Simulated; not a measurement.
# Optical response of SmS

Aim: the dielectric function of SmS, and the optical constants that follow from it. The cell comes from an older database entry, whose edges can differ from later determinations, mostly by under a per cent.

Calculated with an electronic-structure code; DFT, PBE+U, plane-wave PAW, default files, scalar-relativistic, independent-particle optical response without local fields.

The database entry behind the starting cell differs from later determinations by our own check (inexact against later determinations), so it need not match the best structure at ambient conditions.

In doubt: a part-filled 4f shell, where there is one, can sit in one of many states, so energies may not be the lowest and differences between runs may mislead; derivatives with an open 4f shell can jump between states, which bears on forces and vibrations.

**1. Starting point**

It takes space group Fm-3m (No. 225, cubic). Conventional cell: a = 5.880 Å, b = 5.880 Å, c = 5.880 Å, α = 90.00°, β = 90.00°, γ = 90.00°. Nearest to Sm lie 6 S at 2.94 Å. Nearest to S lie 6 Sm at 2.94 Å. Farther neighbours and most contacts between anions are not listed.

**2. Ground state and bands**

The self-consistent density comes first; it also tells whether there is a gap, which decides the occupations and the need for a Drude term.

This step: DFT, PBE+U, plane-wave PAW, default files, scalar-relativistic, ground state.

Contents of input.yaml:

```yaml
crystal:
  lattice:
    - [0.0, 2.94, 2.94]
    - [2.94, 0.0, 2.94]
    - [2.94, 2.94, 0.0]
  atoms:
    - { symbol: Sm, position: [0.5, 0.5, 0.5], spin: 5.0 }
    - { symbol: S, position: [0.0, 0.0, 0.0] }
magnetization:
  spin_polarized: true
kpoints:
  mp_grid: { grid: [7, 7, 7] }
  band_path:
    path:
      - [[0.0, 0.0, 0.0], [0.5, 0.0, 0.5], [0.5, 0.25, 0.75], [0.375, 0.375, 0.75], [0.0, 0.0, 0.0], [0.5, 0.5, 0.5], [0.625, 0.25, 0.625], [0.5, 0.25, 0.75], [0.5, 0.5, 0.5], [0.375, 0.375, 0.75]]
      - [[0.625, 0.25, 0.625], [0.5, 0.0, 0.5]]
    npoints: 7
scf:
  occupations: { method: fermi_dirac, width: 0.05 }
  n_extra_bands: 6
hamiltonian:
  xc: pbe
  pseudopotentials: { kind: paw }
  hubbard: [{ species: Sm, l: f, u_eff: 6 }]
output:
  forces: true
  stress: true
  populations: true
  write_bands: true
```

Run with:

```
$ dft run input.yaml --threads 2 --pin off --max-ram 5120MiB --backend cpu --events-out ev --progress --plain --runs-dir out
```

Numbers of over 12 decimals in the logs are rounded to 6 here.

The program printed:

```text
Warning: the band count 17 (scf.n_extra_bands) hosts the net moment |M| = 5.0000 μB (N_el = 22) but caps the reachable moment at 2·n_bands − N_el = 12.0000 μB, below the 18 bands that the automatic rule leaves for it — a moment growing past the seed, or the majority channel's smearing tail, pins there with fewer empty majority states than that count leaves; raise or omit scf.n_extra_bands unless the cap is intended
Sm: projections on atomic orbitals take those of the free atom [Kr 4d10] 4f6 5s2 5p6 5d0 6s2, of charge +0.00 (hamiltonian.pseudopotentials.projection_atoms); the dataset's partial waves leave at most 1.0e-3 of an orbital's norm unspanned inside its sphere
S: projections on atomic orbitals take those of the free atom [Ne] 3s2 3p4, of charge +0.00 (hamiltonian.pseudopotentials.projection_atoms); the dataset's partial waves leave at most 1.6e-7 of an orbital's norm unspanned inside its sphere
scf.n_extra_bands = 6 over 11 filled bands (N_el = 22.0): the run solves 17 bands
Engine: dft, aarch64-unknown-linux-gnu
Pseudopotentials: kind: paw
Pseudopotential: Sm, paw, valence charge 16, recommended cutoff 420 eV (normal), Sm.paw
Pseudopotential: S, paw, valence charge 6, recommended cutoff 420 eV (normal), S.paw
Functional definition: PBE
  parameter kappa = 0.804
  parameter beta = 0.066725
  exchange = pbe_x(kappa = kappa, mu = beta*pi^2/3)
  correlation = pbe_c(beta = beta)
Crystal: 2 atoms, lattice volume = 50.824 Å³
Basis set: ecut = 420 eV, 965 PW (Γ), exchange–correlation on 60×60×60 points (8 copies of the dense FFT grid, shifted against one another)
Bands: 22, of which v1, the nominal top of the filled ones, is band 11 counted from 1 (10 counted from 0)
Symmetry: 48 space group operations
Space group: Fm-3m (ITA 225), of the structure as read, at distance tolerance 3.7e-5 Å
Magnetic group: BNS 225.116 (UNI 1618), of the structure as read, at distance tolerance 3.7e-5 Å
k-points: 20 of 343
Non-local potential: Sm, projectors of the file, l = 0: 3, l = 1: 2, l = 2: 2, l = 3: 3
Non-local potential: S, projectors of the file, l = 0: 2, l = 1: 2, l = 2: 2
PAW form: soft (Blöchl's): semilocal exchange-correlation on the pseudo side does not see the compensation charge
PAW one-centre angular grid: Sm, 590 points (default); XC on 64 Gauss nodes
PAW one-centre angular grid: S, 110 points (default); XC on 64 Gauss nodes
Initial density: superposition of atomic densities (chi_scale 0.1, normalization cell, long waves kept (reshape's long-wave potential 0.00 eV rms))
Initial wavefunctions: pseudopotential atomic-orbital guess
Functional: x = pbe(κ = 0.804, μ = 0.219515), c = pbe(β = 0.066725)
SCF iter   1: F=—  HF=-9149.129328 eV  |F-HF|=—  |Δ(HF+E_count)|=         —  Δρ=1.60e-2 (↑1.60e-2 ↓1.26e-2)  dr2=4.80e-1  dr2_m=1.26e-2  M=5.268 μB ∫|m|=5.336 μB  β_m=0.30  ethr=3.10e-3  ⟨swp⟩=5.6  Hψ=4306  notcnv=0  defer=25
preconditioner: auto → none  [insulator: Δε(μ)=0.131 eV  Ē_g=13.790 eV  σ=0.050 eV  W_gap=0.53  n_scr=14 (ndim 8)  ℏωp=23.3 eV  f_vac=0.000  D(μ)=0.69/eV (n_scr^D=0)  ε∞_Penn≈3.9]
SCF iter   2: F=—  HF=-9149.020426 eV  |F-HF|=—  |Δ(HF+E_count)|=   1.09e-1  Δρ=7.99e-3 (↑7.99e-3 ↓6.86e-3)  dr2=5.82e-2  dr2_m=5.81e-3  M=5.275 μB ∫|m|=5.338 μB  β_m=0.35  ethr=2.18e-3  ⟨swp⟩=3.2  Hψ=1769  notcnv=0  defer=1
SCF iter   3: F=—  HF=-9149.108167 eV  |F-HF|=—  |Δ(HF+E_count)|=   8.77e-2  Δρ=6.13e-3 (↑6.13e-3 ↓4.28e-3)  dr2=2.91e-2  dr2_m=7.01e-3  M=5.338 μB ∫|m|=5.410 μB  β_m=0.47  ethr=2.65e-4  ⟨swp⟩=2.0  Hψ=1348  notcnv=0  defer=1
SCF iter   4: F=—  HF=-9149.114059 eV  |F-HF|=—  |Δ(HF+E_count)|=   5.89e-3  Δρ=1.71e-3 (↑1.48e-3 ↓1.71e-3)  dr2=2.16e-3  dr2_m=3.72e-4  M=5.351 μB ∫|m|=5.430 μB  β_m=0.47  ethr=1.32e-4  ⟨swp⟩=2.6  Hψ=1939  notcnv=0
SCF iter   5: F=—  HF=-9149.149600 eV  |F-HF|=—  |Δ(HF+E_count)|=   3.55e-2  Δρ=3.50e-3 (↑3.50e-3 ↓1.04e-3)  dr2=3.48e-3  dr2_m=2.08e-3  M=5.407 μB ∫|m|=5.491 μB  β_m=0.47  ethr=9.84e-6  ⟨swp⟩=2.2  Hψ=1455  notcnv=0
SCF iter   6: F=—  HF=-9149.167696 eV  |F-HF|=—  |Δ(HF+E_count)|=   1.81e-2  Δρ=2.75e-3 (↑2.75e-3 ↓5.84e-4)  dr2=2.95e-3  dr2_m=1.09e-3  M=5.436 μB ∫|m|=5.523 μB  β_m=0.51  ethr=9.84e-6  ⟨swp⟩=2.0  Hψ=1628  notcnv=0
SCF iter   7: F=—  HF=-9149.199709 eV  |F-HF|=—  |Δ(HF+E_count)|=   3.20e-2  Δρ=4.22e-4 (↑4.22e-4 ↓1.48e-4)  dr2=1.45e-4  dr2_m=1.66e-5  M=5.489 μB ∫|m|=5.582 μB  β_m=0.71  ethr=9.84e-6  ⟨swp⟩=2.8  Hψ=1849  notcnv=0
SCF iter   8: F=—  HF=-9149.210050 eV  |F-HF|=—  |Δ(HF+E_count)|=   1.03e-2  Δρ=1.00e-3 (↑1.00e-3 ↓1.50e-4)  dr2=4.03e-4  dr2_m=1.40e-4  M=5.508 μB ∫|m|=5.603 μB  β_m=0.71  ethr=6.59e-7  ⟨swp⟩=3.1  Hψ=2302  notcnv=0
SCF iter   9: F=—  HF=-9149.187201 eV  |F-HF|=—  |Δ(HF+E_count)|=         —  Δρ=5.64e-2 (↑5.64e-2 ↓5.12e-3)  dr2=1.48e0  dr2_m=3.81e-1  M=5.969 μB ∫|m|=6.107 μB  β_m=0.71  ethr=6.59e-7  ⟨swp⟩=2.4  Hψ=1694  notcnv=0
Mixer restart at iter 9: flushing history
[...]
SCF iter  14: F=—  HF=-9150.349003 eV  |F-HF|=—  |Δ(HF+E_count)|=   3.61e-3  Δρ=1.43e-3 (↑1.43e-3 ↓1.57e-4)  dr2=1.15e-3  dr2_m=2.29e-4  M=6.000 μB ∫|m|=6.137 μB  β_m=0.81  ethr=6.59e-7  ⟨swp⟩=3.2  Hψ=2314  notcnv=0
SCF iter  15: F=—  HF=-9150.350293 eV  |F-HF|=—  |Δ(HF+E_count)|=   1.29e-3  Δρ=5.84e-4 (↑5.84e-4 ↓3.09e-5)  dr2=1.63e-4  dr2_m=3.94e-5  M=6.000 μB ∫|m|=6.135 μB  β_m=0.90  ethr=6.59e-7  ⟨swp⟩=2.8  Hψ=1917  notcnv=0
SCF iter  16: F=—  HF=-9150.350462 eV  |F-HF|=—  |Δ(HF+E_count)|=   1.69e-4  Δρ=8.59e-5 (↑8.59e-5 ↓2.62e-6)  dr2=3.36e-6  dr2_m=8.94e-7  M=6.000 μB ∫|m|=6.135 μB  β_m=0.95  ethr=6.59e-7  ⟨swp⟩=2.1  Hψ=1759  notcnv=0
Bands: 17, of which v1, the nominal top of the filled ones, is band 11 counted from 1 (10 counted from 0)
Symmetry: 12 space group operations
k-points: 44 of 343
Initial density: handed on by an earlier stage of this run
SCF iter   1: F=—  HF=-9150.356358 eV  |F-HF|=—  |Δ(HF+E_count)|=         —  Δρ=2.34e-2 (↑2.34e-2 ↓2.46e-4)  dr2=4.40e-2  dr2_m=6.47e-2  M=6.000 μB ∫|m|=6.137 μB  ethr=4.55e-6  ⟨swp⟩=8.8  Hψ=10225  notcnv=0  defer=2
iteration 1: the SCF starts in the orbital order of the open f shells that the search before it chose, by its bands or by converging an SCF in each of two, with that order's moments; the next order that was found lies 1026 meV higher
preconditioner: auto → none  [insulator: Δε(μ)=0.127 eV  Ē_g=13.070 eV  σ=0.050 eV  W_gap=0.55  n_scr=14 (ndim 8)  ℏωp=23.3 eV  f_vac=0.000  D(μ)=0.09/eV (n_scr^D=0)  ε∞_Penn≈4.2]
SCF iter   2: F=—  HF=-9150.361264 eV  |F-HF|=—  |Δ(HF+E_count)|=   4.91e-3  Δρ=1.15e-3 (↑3.61e-4 ↓1.15e-3)  dr2=2.68e-4  dr2_m=1.63e-4  M=6.000 μB ∫|m|=6.133 μB  β_m=0.30  ethr=4.55e-6  ⟨swp⟩=2.7  Hψ=4402  notcnv=0
preconditioner: auto → Kerker (q_TF=auto, 2.373 Å⁻¹)  [metal: Δε(μ)=0.104 eV  Ē_g=13.222 eV  σ=0.050 eV  W_gap=0.43  n_scr=14 (ndim 8)  ℏωp=23.3 eV  f_vac=0.000  D(μ)=0.07/eV (n_scr^D=0)]
spin=Collinear: Kerker preconditioning applied to the charge; magnetization (m = ρ↑ − ρ↓) channel mixes plain (no charge-response kernel on spin).
SCF iter   3: F=—  HF=-9150.361320 eV  |F-HF|=—  |Δ(HF+E_count)|=   5.60e-5  Δρ=8.45e-4 (↑2.14e-4 ↓8.45e-4)  dr2=1.32e-4  dr2_m=8.74e-5  M=6.000 μB ∫|m|=6.133 μB  β_m=0.62  ethr=1.22e-6  ⟨swp⟩=1.6  Hψ=1836  notcnv=0
SCF iter   4: F=—  HF=-9150.361403 eV  |F-HF|=—  |Δ(HF+E_count)|=   8.29e-5  Δρ=1.35e-4 (↑1.35e-4 ↓1.28e-4)  dr2=1.24e-5  dr2_m=3.42e-6  M=6.000 μB ∫|m|=6.133 μB  β_m=0.54  ethr=6.02e-7  ⟨swp⟩=2.4  Hψ=2728  notcnv=0
SCF iter   5: F=—  HF=-9150.361401 eV  |F-HF|=—  |Δ(HF+E_count)|=   2.36e-6  Δρ=2.89e-5 (↑2.17e-5 ↓2.89e-5)  dr2=1.12e-6  dr2_m=3.28e-8  M=6.000 μB ∫|m|=6.133 μB  β_m=0.77  ethr=5.63e-8  ⟨swp⟩=2.0  Hψ=2247  notcnv=0
SCF iter   6: F=—  HF=-9150.361401 eV  |F-HF|=—  |Δ(HF+E_count)|=   2.25e-7  Δρ=8.07e-6 (↑8.07e-6 ↓7.85e-6)  dr2=1.76e-7  dr2_m=1.17e-9  M=6.000 μB ∫|m|=6.133 μB  β_m=0.89  ethr=5.11e-9  ⟨swp⟩=2.8  Hψ=2366  notcnv=0
SCF iter   7: F=-9150.361401 eV  HF=-9150.361401 eV  |F-HF|=8.62e-9  |Δ(HF+E_count)|=   3.87e-8  Δρ=2.59e-6 (↑2.54e-6 ↓2.59e-6)  dr2=2.01e-8  dr2_m=2.65e-10  M=6.000 μB ∫|m|=6.133 μB  ethr=4.55e-10  ⟨swp⟩=5.6  Hψ=6418  notcnv=0
SCF 1 converged in 7 iterations: F = -9150.361401 eV  dr2 = 2.01e-8
  greatest PAW one-centre occupation: 0.990 electrons in one spin orbital (limit 2), on the Sm atom at site 0 (counted from 0), in its partial waves of l = 0
NSCF: frozen V_eff on 72 k-points
SCF converged after 23 iterations (16 of them in the search for the orbital order of the open f shells)
Magnetization: 6.0000 μB (14.0000 up, 8.0000 down)
Absolute magnetization: 6.1326 μB (∫|ρ↑−ρ↓|, with the PAW one-centre terms)
Spin contamination: 0.0093 ħ² per cell (⟨S²⟩ above its minimum at these occupations)
Per-site moments (μB) at R_I (Å): [(5.824541, 1.21275), (-0.062126, 1.21275)]
Free energy (F): -9150.361401 eV
Harris-Foulkes:  -9150.361401 eV  (|F-HF|=8.62e-9)
Internal energy: -9150.360784 eV  (E = F + TS)
E sigma→0 (E₀):  -9150.361093 eV
Entropy (-TS):   -0.000617 eV (-0.308 meV/atom)
Fermi energy:    9.970056 eV
--- Per-component energies (eV) ---
  E_band       = -6.163096
  E_kinetic    = 439.349125
  E_local      = -1702.061171  (includes V_loc(G=0)·N_el)
  E_nonlocal   = 444.186754
  E_hartree    = 670.045847
  E_xc         = -272.391788
  E_vxc        = -278.831396  (∫ρ·V_xc dr)
  E_hubbard    = 0.213632  (on-site DFT+U / exact-exchange correction)
  E_vhub       = -17.491477  (the Hubbard potential's part of the band-sum identity)
  E_paw        = -6834.229312  (= ΣΔE_a)
  E_vpaw       = -231.404416  (= ΣTr[D̂ρ^β])
  E_aug_tail   = 0.000001  (compensation charges beyond the density's cutoff)
  E_ewald      = -1895.473871
  E_smearing   = -0.000617  (= −TS)
  E_closure    = -0.000000  (closes the sum)
  Σ components = -9150.361401   (vs F -9150.361401, Δ=0.00e0)
--- Forces (eV/Å), atoms counted from 1 ---
  atom   1  Sm     0.00000000    -0.00000000    -0.00000000
  atom   2  S     -0.00000000     0.00000000    -0.00000000
  max |Σ_I F_I| component: 8.18e-29 eV/Å
--- Stress (GPa, compression-positive) ---
        3.738528      -0.065717       0.065717
       -0.065717       3.738528       0.065717
        0.065717       0.065717       3.738528
  P = ⅓ Tr σ = 3.7385 GPa (37.385 kbar)
--- Band table (eV; the first three rows and the last of 88) ---
  k-point 0 ↑: bands = [... 7 lower, 8.2542, 8.8198, 8.9260, 9.0020, 9.0020, 9.9589, 9.9589, 11.9597, ... 2 higher]
  k-point 1 ↑: bands = [... 7 lower, 7.5033, 8.8210, 8.9120, 8.9450, 8.9450, 9.6054, 9.6054, 12.1158, ... 2 higher]
  k-point 2 ↑: bands = [... 7 lower, 7.1247, 8.8238, 8.8290, 8.8290, 8.9620, 9.1994, 9.1994, 12.5338, ... 2 higher]
  k-point 43 ↓: bands = [... 7 lower, 7.3639, 12.7742, 13.9008, 15.6859, 16.0928, 16.7597, 18.0322, 18.6510, ... 2 higher]
Occupation matrices written to <dir>
--- Löwdin populations: 2 sites ---
  site symbol       q [e]    m [muB]
     0     Sm     15.7430     6.0831
     1      S      6.2290    -0.0912
  spilling = 0.001272 (of n_electrons = 22.000000)
```

Run time: 63 s. Hardware: 2 threads of Arm Neoverse N1, shared host; peak memory 0.39 GiB; 75 s of CPU time.

In the SCF lines HF is the Harris–Foulkes energy and dr2 the Hartree energy of the density residual, in eV; the loop may stop once dr2 is under the threshold and the program's other checks hold. Hψ counts applications of the Hamiltonian.

Numbers from this step:

| Property | Result |
| --- | --- |
| free energy | -9150.3614 eV |
| Fermi energy | 9.970 eV |
| magnetization | 6.000 μB |
| absolute magnetization | 6.133 μB |
| site moments | 5.825, -0.06213 μB |
| electrons | 22 |
| symmetry operations | 12 |
| pressure | 3.739 GPa |
| volume | 50.82 Å³ |

There are states at the Fermi level within the smearing, so the occupations stay smeared and the carriers get a Drude term. The cell is left with a pressure of 3.7 GPa, as it stands unrelaxed at this level.

Both spins together. The electronic bands at the labelled points (eV, zero at the Fermi level; v1 is the highest filled band, c1 the lowest empty one):

```csv
point,v4,v3,v2,v1,c1,c2,c3,c4
Γ,-0.97,-0.97,-0.01,-0.01,1.99,1.99,2.03,2.62
0.57 of the way,-0.97,-0.96,-0.52,-0.48,0.69,1.19,3.58,3.66
X,-0.91,-0.83,-0.52,-0.46,-0.01,0.57,4.18,4.65
0.57 of the way,-1.01,-0.87,-0.83,-0.70,1.28,1.61,4.53,4.61
W,-1.13,-0.87,-0.83,-0.79,2.79,2.93,3.23,3.27
0.43 of the way,-1.05,-0.88,-0.84,-0.81,2.08,2.47,3.75,4.23
K,-0.93,-0.89,-0.87,-0.83,1.62,2.02,4.67,5.21
0.43 of the way,-1.16,-0.99,-0.78,-0.78,2.88,3.17,3.34,3.70
Γ,-0.97,-0.97,-0.01,-0.01,1.99,1.99,2.03,2.62
0.57 of the way,-1.07,-0.99,-0.74,-0.70,2.64,3.05,3.38,3.40
L,-1.17,-1.00,-0.81,-0.81,4.13,4.33,4.36,4.82
0.57 of the way,-1.19,-0.92,-0.82,-0.77,2.88,3.27,4.09,4.66
U,-1.19,-0.88,-0.83,-0.68,1.67,2.01,4.62,5.28
0.43 of the way,-1.17,-0.88,-0.83,-0.71,1.93,2.27,4.03,4.57
W,-1.13,-0.87,-0.83,-0.79,2.79,2.93,3.23,3.27
0.57 of the way,-1.14,-0.95,-0.83,-0.80,3.35,3.64,3.72,4.22
L,-1.17,-1.00,-0.81,-0.81,4.13,4.33,4.36,4.82
0.43 of the way,-1.12,-0.97,-0.82,-0.81,3.26,3.70,4.13,4.63
K,-0.93,-0.89,-0.87,-0.83,1.62,2.02,4.67,5.21
jump to U,-1.19,-0.88,-0.83,-0.68,1.67,2.01,4.62,5.28
0.57 of the way,-0.94,-0.83,-0.81,-0.52,0.48,0.89,4.48,5.02
X,-0.91,-0.83,-0.52,-0.46,-0.01,0.57,4.18,4.65
```

(Part 1 of 2 ends here.)

[Logs are printed without paths, hosts, clocks, repeated set-up lines and the standing remarks that a program may print on its own settings, such as how far it seeks lower states.]

[Hosts, paths, dates, database ids (printed as entryN), source tags and the programs' standing remarks are cut or masked in the printed files.]
